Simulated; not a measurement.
# The substitutional impurity Al_Ga in GaN (P6_3mc) at charge 0, part 2 of 2

Wanted: the geometry of Al_Ga at charge 0 in GaN (P6_3mc), and the states that it brings. We take a cell of 72 host atoms with 1 Ga taken out and 1 Al put in.

Plane-wave PAW DFT, r2SCAN; relaxation and single points of a defect supercell.

So far: Starting point; Relaxation, r2SCAN.

## Step 3: Single point on the relaxed structure

Level of this step: plane-wave PAW DFT, r2SCAN; single point of a neutral defect supercell on the structure relaxed with r2SCAN; PAW set soft_1.

Defect states can disperse in a cell of this size, so the energy is taken again at a 2×2×2 shifted mesh, on the relaxed structure. This run also reports how far each state near the gap is spread.

The sampling is now a 2×2×2 shifted mesh.

File q0.point/input.yaml:

```yaml
crystal:
  checkpoint: "../q0.relax.run"
  host: checkpoint
basis:
  ecutwfc: 500
  xc_grid: 2
hamiltonian:
  xc: r2scan
  pseudopotentials: { kind: paw, paw: { folder: soft_1 } }
kpoints:
  mp_grid: { grid: [2, 2, 2], shift: [0.5, 0.5, 0.5] }
scf:
  occupations: { method: fermi_dirac, width: 0.01 }
  max_iter: 100
output:
  forces: true
  eigenvalues: true
  charged_corrections:
    epsilon: [5.83, 5.83, 6.02]
    static_epsilon: [10.1, 10.1, 11.19]
    defect_position: [0.444444, 0.555556, 0.499553]
  eigenstates: { localisation: true }
  populations: true
  band_densities: [{ bands: [v1, v1] }, { bands: [c1, c1] }]
  write_density: true
  write_potential: true
  volumetric_format: npy
checkpoint:
  read: "../q0.relax.run"
  write: "../q0.point.run"
  compress: false
  write_wavefunctions: false
  write_every: 100000
```

On the command line:

```sh
> dft run input.yaml --threads 4 --pin off --max-ram 15073MiB --backend cpu --events-out ev --progress --plain --runs-dir out
```

Numbers of over 12 decimals in the logs are rounded to 6 here.

What it wrote:

```text
[...]
crystal.checkpoint: the structure is that of <dir>, a `relax` run, at its step 4: its result, under r2scan at a charge of 0 e; 72 atoms read, 0 with a starting moment; crystal.structure_sha256 for this input is
[...]
Crystal: 72 atoms, lattice volume = 818.845 Å³
Basis set: ecut = 500 eV, 20899 PW (Γ), exchange–correlation on 144×144×160 points (8 copies of the dense FFT grid, shifted against one another)
Bands: 391, of which v1, the nominal top of the filled ones, is band 319 counted from 1 (318 counted from 0)
Symmetry: 1 space group operations
[...]
k-points: 4 of 8 (time reversal used)
[...]
Stability of the state it starts from, as read at its close in the unpolarized treatment: not read negative (Ritz values of 1 − χ₀K, real part plus size of imaginary part, from 1.1 to 1.3, by its mixing steps under no symmetry)
[...]
SCF iter   7: F=-147102.132916 eV  HF=-147102.132916 eV  |F-HF|=1.96e-8  |Δ(HF+E_count)|=   6.36e-8  Δρ=2.24e-6  dr2=3.74e-8  dr2_τ=4.86e-9  ethr=1.57e-11  ⟨swp⟩=7.2  Hψ=8594  notcnv=0
SCF 1 converged in 7 iterations: F = -147102.132916 eV  dr2 = 3.74e-8
[...]
SCF converged after 7 iterations
Free energy (F): -147102.132916 eV
[...]
Internal energy: -147102.132916 eV  (E = F + TS)
E sigma→0 (E₀):  -147102.132916 eV
Fermi energy:    10.941787 eV
[...]
--- Forces (eV/Å), atoms counted from 1 ---
  atom   1  Ga    -0.00501058     0.00850147     0.00440953
  atom   2  Ga     0.00797849    -0.00183512     0.00642821
  [... 8 atoms left out ...]
  atom  11  N      0.02706590    -0.04660524     0.01058999
  [... 1 atom left out ...]
  atom  13  Ga    -0.00498804     0.00647866    -0.00121479
  [... 19 atoms left out ...]
  atom  33  Ga    -0.00662960     0.00572165     0.00852291
  atom  34  Al    -0.00725917     0.01352913    -0.01134139
  atom  35  N     -0.01502069    -0.00305115    -0.00799502
  [... 1 atom left out ...]
  atom  37  Ga    -0.01084813     0.00867560    -0.00338488
  [... 2 atoms left out ...]
  atom  40  N     -0.00723932     0.01081345    -0.02492313
  atom  41  Ga    -0.00413668     0.00855109    -0.00033857
  [... 1 atom left out ...]
  atom  43  N      0.04161557    -0.00869044     0.01297356
  [... 1 atom left out ...]
  atom  45  Ga    -0.00508839     0.00207500    -0.00058729
  [... 27 atoms left out ...]
  max |Σ_I F_I| component: 5.61e-3 eV/Å
--- Band table (eV) ---
[...]
[... further k-points left out ...]
--- Löwdin populations: 72 sites ---
  site symbol       q [e]
     0     Ga     12.1503
     1     Ga     12.1522
  [... 8 atoms left out ...]
    10      N      5.8782
  [... 1 atom left out ...]
    12     Ga     12.1522
  [... 19 atoms left out ...]
    32     Ga     12.1528
    33     Al      1.8523
    34      N      5.8784
  [... 1 atom left out ...]
    36     Ga     12.1521
  [... 2 atoms left out ...]
    39      N      5.8775
    40     Ga     12.1530
  [... 1 atom left out ...]
    42      N      5.8781
  [... 1 atom left out ...]
    44     Ga     12.1522
  [... 27 atoms left out ...]
  spilling = 0.001802 (of n_electrons = 638.000000)
--- Band densities, each state counted as filled ---
  window                                       electrons  max residual (eV)  cut levels
  bands: [v1, v1]                               2.000000             3.4e-9           0
  bands: [c1, c1]                               2.000000             1.3e-4           0
```

Elapsed: 3.2 min, on 4 threads of Arm Neoverse V1, shared host; peak memory 7.1 GiB; 12 min of CPU time.

In the SCF lines HF is the Harris–Foulkes energy and dr2 the Hartree energy of the density residual, in eV; the loop may stop once dr2 is under the threshold and the program's other checks hold. Hψ counts applications of the Hamiltonian.

Under r2SCAN at a 2×2×2 shifted mesh the largest force component on this structure is 0.05 eV/Å.

States next to the filling edge at the first k-point, on the run's own zero (eigenstates.tsv). The participation number counts the atoms that a state is spread over, of 72; bands count from 0.

| spin | band | energy (eV) | occupation | participation | largest share on | share |
| --- | --- | --- | --- | --- | --- | --- |
| both | 313 | 8.726 | 2.00 | 40.7 | N15 | 0.05 |
| both | 314 | 8.751 | 2.00 | 41.6 | N16 | 0.04 |
| both | 315 | 8.795 | 2.00 | 45.5 | N36 | 0.04 |
| both | 316 | 8.817 | 2.00 | 44.1 | N16 | 0.03 |
| both | 317 | 9.029 | 2.00 | 47.9 | N51 | 0.03 |
| both | 318 | 9.073 | 2.00 | 47.7 | N56 | 0.03 |
| both | 319 | 13.250 | 0.00 | 69.2 | N7 | 0.02 |
| both | 320 | 14.032 | 0.00 | 60.3 | N27 | 0.03 |
| both | 321 | 14.065 | 0.00 | 60.0 | N36 | 0.03 |
| both | 322 | 14.301 | 0.00 | 69.3 | Ga58 | 0.02 |
| both | 323 | 14.323 | 0.00 | 67.9 | Ga5 | 0.02 |

Under r2SCAN at the first k-point of a 2×2×2 shifted mesh, the highest filled state is spread over 48 of 72 atoms, and the lowest empty one, 4.18 eV above it, is spread over 69 of 72 atoms.

Löwdin populations of the atoms near the centre, and their excess over far atoms of the same element, which can also hold differences between inequivalent host sites (the log counts sites from 0):

| atom | distance from the centre (Å) | electrons | excess |
| --- | --- | --- | --- |
| Al34 | 0.01 | 1.852 | - |
| N35 | 1.89 | 5.878 | 0.060 |
| N11 | 1.90 | 5.878 | 0.060 |
| N40 | 1.90 | 5.877 | 0.059 |
| N43 | 1.90 | 5.878 | 0.059 |
| Ga37 | 3.17 | 12.152 | 0.002 |
| Ga45 | 3.17 | 12.152 | 0.002 |
| Ga13 | 3.17 | 12.152 | 0.002 |

Smooth density of the highest filled band in the ac plane at fractional y = 0.556, through the centre, with atoms of Ga and N and Al within 0.45 Å of it.

Ten steps, logarithmic in the rise over the least value, from '0' (0.00 × 1e-2 Å⁻³) to '9' (2.97 × 1e-2 Å⁻³), each cell a mean:
```
435643565435633566435633566
531014566531014566531014566
320013444320012444320013454
100001122100000122100001122
110011000000001000110011000
343344211232243211343344211
578797412477686312578797412
689997412589997413689997412
466465312466565311466565311
222022101232122100122022100
001110011111011111001110111
226752233210012333236742333
424633455431023555425633555
420013555431023555420013566
310002344310002343210002444
100000111000000111000000121
110011100110011100110011100
343354211343344211343354211
578797422578787412578797412
689997412589997412689997412
466465311466465311466465311
122011100121011100121011100
012211111011211111011211111
337852333337852333337852333
```
Columns run along a (9.5 Å), rows up along c (10.4 Å). Atoms in or near the plane, at fractional coordinates: Ga at (0.11, 0.50), N at (0.11, 0.19), Ga at (0.11, 0.00), N at (0.11, 0.69), Al at (0.44, 0.50), N at (0.44, 0.19), Ga at (0.44, 0.00), N at (0.44, 0.68), Ga at (0.78, 0.50), N at (0.78, 0.19), Ga at (0.78, 0.00), N at (0.78, 0.69).

Smooth density of the lowest empty band in the ac plane at fractional y = 0.556, through the centre, with atoms of Ga and N and Al within 0.45 Å of it.

Ten even steps from '_' (-0.86 × 1e-2 Å⁻³) to '@' (3.04 × 1e-2 Å⁻³), each cell a mean:
```
::::::..::::::::::::::::..::::::::::::::::..::::::::::
::::::--::::::::::::::::--::::::::::::::::--::::::::::
::::::::::::::::::::::::::::::::::::::::::::::::::::::
::::::::::::::::::::::::::::::::::::::::::::::::::::::
::::::::::::::----::::::::::::::----::::::::::::::----
::::::--::::::----::::::--::::::----::::::--::::::----
::--**%%++::::::::::--##@@++::::::::::--**%%++::::::::
::==%%@@**::::::::::--##%%++::::::::::==%%@@**::::::::
::::==++--::::::::::::--==--::::::::::::==++--::::::::
::::::::::::::::::::::::::::::::::::::::::::::::::::::
::::::::::::::::::::::::::::::::::::::::::::::--::::::
::::..__::::::::::::::::::::::::::::::::..__::::::::::
::::::..::::::::::::::::::::::::::::::::::..::::::::::
::::::::::::::::::::::::::::::::::::::::::--::::::::::
::::::::::::::::::::::::::::::::::::::::::::::::::::::
::::::::::::::::::::::::::::::::::::::::::::::::::::::
::::::::::::::----::::::::::::::----::::::::::::::----
::::::--::::::----::::::--::::::----::::::--::::::----
::--**%%++::::::::::--**%%++::::::::::--**%%++::::::::
::==%%@@**::::::::::==%%@@**::::::::::==%%@@**::::::::
::::==++--::::::::::::==++--::::::::::::==++--::::::::
::::::::::::::::::::::::::::::::::::::::::::::::::::::
::::::::::--::::::::::::::::--::::::::::::::::--::::::
::::..__::::::::::::::..__::::::::::::::..__::::::::::
```
Columns run along a (9.5 Å), rows up along c (10.4 Å). Atoms in or near the plane, at fractional coordinates: Ga at (0.11, 0.50), N at (0.11, 0.19), Ga at (0.11, 0.00), N at (0.11, 0.69), Al at (0.44, 0.50), N at (0.44, 0.19), Ga at (0.44, 0.00), N at (0.44, 0.68), Ga at (0.78, 0.50), N at (0.78, 0.19), Ga at (0.78, 0.00), N at (0.78, 0.69).

Electrostatic potential energy in the ac plane at fractional y = 0.556, through the centre, with atoms of Ga and N and Al within 0.45 Å of it. With pseudopotentials it is smooth inside the atoms' cores, unlike the true potential.

Ten even steps from '0' (-33 eV) to '9' (38 eV), each cell a mean:
```
558975566558975566558974566
555545666555545666555545666
665556666665556666665556666
666666666666666666666666666
566666555566666555566666555
555555544565555544555555544
541025545541025545541025555
630015555530015555630015555
653246666652135666653246666
655455666654455666655455666
556755566544444566556755566
569985566446854566569985566
558975566545644566558974566
555545666544445666555545666
665556666665556666665556666
666666666666666666666666666
566666555566666555566666555
555555544555555544555555544
541025555541025555541025555
630015555630015555630015555
653246666653246666653246666
655455666655455666655455666
556755566556755566556755566
569985566569985566569985566
```
Columns run along a (9.5 Å; values clipped at the 3rd and 97th percentile), rows up along c (10.4 Å). Atoms in or near the plane, at fractional coordinates: Ga at (0.11, 0.50), N at (0.11, 0.19), Ga at (0.11, 0.00), N at (0.11, 0.69), Al at (0.44, 0.50), N at (0.44, 0.19), Ga at (0.44, 0.00), N at (0.44, 0.68), Ga at (0.78, 0.50), N at (0.78, 0.19), Ga at (0.78, 0.00), N at (0.78, 0.69).

## Step 4: Summary of results

```json
{"charge": "0", "total moment": "none, the run has no spin polarisation", "energy gained in the first finished relaxation of this state as set up": "1.72 eV, from the randomly displaced start", "largest displacement from the ideal sites": "0.05 Å", "neighbours of Al34": "N 1.90, N 1.90, N 1.90, N 1.90, Ga 3.16, Ga 3.16, Ga 3.17, Ga 3.17, Ga 3.17, Ga 3.17, Ga 3.17, Ga 3.17, Ga 3.18, Ga 3.18 Å", "move of Al34 off its site": "0.00 Å", "highest filled state at the first k-point": "spread over 48 of 72 atoms", "lowest empty state at the first k-point": "4.18 eV above it, spread over 69 of 72 atoms"}
```

At charge 0 the cell relaxes by 1.72 eV from its start (a figure that depends in part on that start) in its first finished relaxation; after the last one (r2SCAN) atoms stand up to 0.05 Å from the ideal sites; at the first k-point the highest filled state is spread over 48 of 72 atoms and the lowest empty one lies 4.18 eV above it. place-levels (r2SCAN) holds charge 0 at 0 μB, and puts (+1/0) at 0.00 eV (with band filling) and (0/−1) at 2.37 eV (with band filling) above the valence top, with a gap of 2.35 eV. The energy fell by 1.721 eV from the randomly displaced start; against the sites as typed, N40 ends farthest off, by 0.05 Å, once the mean shift is taken out. What this leaves open: r2SCAN makes the gap too small and tends to spread out bound carriers.

[Logs are printed without paths, hosts, clocks, repeated set-up lines and the standing remarks that a program may print on its own settings, such as how far it seeks lower states.]

[Hosts, paths, dates, database ids (printed as entryN), source tags and the programs' standing remarks are cut or masked in the printed files.]

[A defect's name tells the site on which it was built; relaxed atoms can leave that site.]

[For some hosts the program warned that the k-mesh of the response run may be too coarse for force constants and the static dielectric constant; such warnings are not shown here.]
